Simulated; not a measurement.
# Cost against accuracy in the optics of H2PtO2 (model structure), part 2 of 2

Aim: to see which settings the spectrum of H2PtO2 (model structure) depends on, and what each costs. The cell was made here by substitution or stacking, whether or not such a phase is known.

DFT, PBE, plane-wave PAW, default files, scalar-relativistic, independent-particle optical response without local fields.

So far. Step 4 (Line width, 0.2 eV): The static polarisability stays at 1.47 Å, the least direct gap stays at 2.58 eV, the onset stays at 2.75 eV and the strongest peak goes from 5.70 to 5.74 eV, at about the same cost. Step 5 (Open boundary along the normal): The static polarisability stays at 1.47 Å, the least direct gap stays at 2.58 eV, the onset stays at 2.75 eV and the strongest peak stays at 5.70 eV, at 1.7 times the base run's time.

**7. Spin-orbit coupling (continued)**

Level of this step: DFT, PBE, plane-wave PAW, default files, with spin-orbit coupling, independent-particle optical response without local fields.

The absorbance of the free sheet, E ∥ x has structure finer than the step of the table below, so its rows give means over 0.25 eV, whole bins alone (the curve runs from 0 to 12 eV). Peaks (eV: height): base run 5.100: 9.48, 5.700: 13.4, 6.650: 9.99, 9.550: 7.89, 11.100: 6.36; spin-orbit coupling 4.900: 7.11, 5.800: 12.0, 6.750: 11.0, 8.600: 4.73, 9.600: 8.70, 10.250: 6.42, 11.150: 6.45.

The runs together, line E ∥ x. The absorbance of the free sheet, E ∥ x by photon energy; means over each step:

```csv
photon energy (eV),base run (%),spin-orbit coupling (%)
2.25,0,0
2.50,0.0310,0.175
2.75,0.525,0.549
3.00,0.933,1.14
3.25,0.716,0.755
3.50,0.804,0.884
3.75,1.66,1.28
4.00,1.66,1.75
4.25,1.48,3.60
4.50,2.75,3.91
4.75,3.23,5.66
5.00,6.90,6.24
5.25,8.36,6.17
5.50,10.1,7.18
5.75,12.5,10.2
6.00,10.3,10.2
6.25,9.84,7.91
6.50,7.71,8.23
6.75,7.93,9.75
7.00,4.92,6.19
7.25,3.96,5.05
7.50,4.73,4.66
7.75,3.45,2.86
8.00,2.71,2.85
8.25,2.59,2.80
8.50,2.39,3.81
8.75,3.59,3.54
9.00,3.02,3.46
9.25,3.18,2.47
9.50,6.68,5.84
9.75,6.16,6.55
10.00,5.41,5.10
10.25,4.76,5.84
10.50,4.54,4.57
10.75,4.29,4.63
11.00,5.73,5.36
11.25,5.52,5.80
11.50,5.71,5.39
11.75,5.36,5.68
```

The static polarisability goes from 1.47 to 1.49 Å, the least direct gap goes from 2.58 to 2.53 eV, the onset goes from 2.75 to 2.60 eV and the strongest peak goes from 5.70 to 5.81 eV, at 5.9 times the base run's time.

**8. Functional PBEsol**

Another local or semilocal functional on the same cell shows how much of the result is the choice of functional.

This step: DFT, PBEsol, plane-wave PAW, default files, scalar-relativistic, independent-particle optical response without local fields.

File input.yaml:

```yaml
crystal:
  lattice:
    - [4.1072855214, 0.5568599847, 0.0]
    - [2.5350680492, 3.2792251193, 0.0]
    - [0.0, 0.0, 17.23]
  atoms:
    - { symbol: Pt, position: [0.3281230034, 0.3403363966, 0.5] }
    - { symbol: O, position: [-0.260566468, -0.2483530762, 0.5646035385] }
    - { symbol: O, position: [0.9168124762, 0.929025868, 0.4353964615] }
    - { symbol: H, position: [0.6102707549, -0.3775158334, 0.5622384243] }
    - { symbol: H, position: [1.0459752334, 1.0581886451, 0.4377615757] }
kpoints:
  mp_grid: { grid: [9, 9, 1] }
scf:
  occupations: { method: fixed }
hamiltonian:
  xc: pbesol
  pseudopotentials: { kind: paw }
output:
  optics:
    e_range: [0, 12]
    de: 0.05
    sigma: 0.05
    nscf_kmesh: { grid: [12, 12, 1] }
    bands: { spectra_wanted_up_to: 12 }
```

Launch:

```
> dft run input.yaml --threads 4 --pin off --max-ram 8192MiB --backend cpu --events-out ev --progress --plain --runs-dir out
```

Numbers of over 12 decimals in the logs are rounded to 6 here.

The log of the run:

```text
[...]
Crystal: 5 atoms, lattice volume = 207.743 Å³
Basis set: ecut = 420 eV, 4049 PW (Γ)
Bands: 21, of which v1, the nominal top of the filled ones, is band 16 counted from 1 (15 counted from 0)
[...]
k-points: 25 of 81
[...]
SCF 1 converged in 10 iterations: F = -13534.848110 eV  dr2 = 4.22e-13
[...]
SCF converged after 10 iterations
Free energy (F): -13534.848110 eV
[...]
Fermi energy:    -2.841550 eV
[...]
(head of the table of spectra)
# eps_inf(xx yy zz) = 2.094856 2.103905 1.810926
# eps_inf_bands = all
# eps_inf_summed_bands(xx yy zz) = 2.000271 2.003256 1.702147
# eps_inf_completed(xx yy zz) = 2.094856 2.103905 1.810926
# k_sum = mesh_cells
# eps2_relative_error = 0.0027
# eps_inf_relative_error = 0.0048
# f_sum_n_eff(xx yy zz) = 13.161531 12.898123 11.149194 of n_electrons = 32.000000
# f_sum_n_eff_momentum_only(xx yy zz) = 11.031795 10.657599 9.231251
# n_bands = 41
# n_bands_set_by = photon_energy
# valid_up_to_ev = 16.383880
# evaluated_top_ev = 117.200000
# all_electron_strengths = true
# band_completion = completed
# lanczos_steps = 11
# wanted_up_to_ev = 12.000000
# change_inside_cells = 0.0020 (estimated)
```

The job ended after 17 s (4 threads of Intel Xeon Platinum 8375C at 2.90GHz (Ice Lake), shared host; peak memory 1.1 GiB; 63 s of CPU time).

This step gave:

| Item | Value |
| --- | --- |
| static polarisability along x | 1.501 Å |
| onset (0.5 % absorbance, or the direct gap if higher) | 2.707 eV |
| strongest absorbance peak | 5.660 eV |
| peak absorbance | 13.51 % |
| least direct gap on the mesh | 2.533 eV |
| bands summed | 41 |
| spectra valid up to | 16.38 eV |
| electrons in the f-sum | 13.16 |

The absorbance of the free sheet, E ∥ x has structure finer than the step of the table below, so its rows give means over 0.5 eV, whole bins alone (the curve runs from 0 to 12 eV). Peaks (eV: height): base run 5.10: 9.48, 5.70: 13.4, 6.65: 9.99, 9.55: 7.89, 11.10: 6.36; functional PBEsol 5.00: 9.43, 5.65: 13.5, 6.65: 10.5, 8.75: 5.01, 9.55: 8.19, 11.10: 6.59.

The runs together, line E ∥ x. Table of absorbance of the free sheet, E ∥ x by photon energy; means over each step:

```csv
photon energy (eV),base run (%),functional PBEsol (%)
2.0,0,0
2.5,0.0766,0.135
3.0,0.860,0.851
3.5,0.957,1.02
4.0,1.65,1.70
4.5,2.52,2.64
5.0,6.44,7.00
5.5,10.3,10.6
6.0,10.7,10.7
6.5,8.56,8.27
7.0,5.03,4.97
7.5,4.34,4.18
8.0,2.82,2.73
8.5,2.65,2.85
9.0,3.14,3.15
9.5,5.84,6.26
10.0,5.40,5.45
10.5,4.50,4.53
11.0,5.38,5.42
11.5,5.61,5.51
```

The static polarisability goes from 1.47 to 1.50 Å, the least direct gap goes from 2.58 to 2.53 eV, the onset goes from 2.75 to 2.71 eV and the strongest peak goes from 5.70 to 5.66 eV, at about the same cost.

**9. Runs side by side**

Missteps, static runs and runs along another axis are left out of this table.

Times are for 4 threads of Intel Xeon Platinum 8375C at 2.90GHz (Ice Lake), shared host. Results by setting:

```csv
no.,run,static polarisability along x (Å),"onset (0.5 % absorbance, or the direct gap if higher) (eV)",strongest absorbance peak (eV),least direct gap on the mesh (eV),time,memory (GiB)
1,spectrum,1.474,2.752,5.696,2.579,18 s,1.1
2,"line width, 0.2 eV",1.475,2.746,5.739,2.579,16 s,1.1
3,open boundary along the normal,1.474,2.752,5.696,2.579,31 s,1.4
4,spin-orbit coupling,1.492,2.600,5.808,2.526,1.8 min,2.2
5,functional PBEsol,1.501,2.707,5.660,2.533,17 s,1.1
```

**10. What came out**

| Property | Result |
| --- | --- |
| static polarisability along x | 1.47 Å |
| onset (0.5 % absorbance, or the direct gap if higher) | 2.75 eV |
| strongest absorbance peak | 5.70 eV |
| peak absorbance | 13.4 % |

What this shows: The static polarisability, missteps apart, moves most in “functional PBEsol” (+2 %) and “spin-orbit coupling” (+1 %). It changes by under 1 % in “line width, 0.2 eV” and “open boundary along the normal”. In the base run the highest peak of the absorbance is 13.4 % of normally incident light, at 5.70 eV (E ∥ x, up to 12 eV). Across the runs of step 9 the static polarisability along x runs from 1.474 Å (spectrum) to 1.501 Å (functional PBEsol), while the wall time spans a factor of 6.7. Excitons and phonon-assisted transitions are missing, and so are local fields; PBE gaps are as a rule too small, which pulls the onset down and the polarisability up. In the base run ε includes the program's bounded estimate of what the bands above those summed add. Spin-orbit coupling is left out of the base run although heavy atoms are present. In the base run the cell is 17.2 Å high, and the in-plane polarisability is (ε − 1) times that height over 4π; a run in another cell uses its own height.

[Logs are printed without paths, hosts, clocks, repeated set-up lines and the standing remarks that a program may print on its own settings, such as how far it seeks lower states.]

[Hosts, paths, dates, database ids (printed as entryN), source tags and the programs' standing remarks are cut or masked in the printed files.]
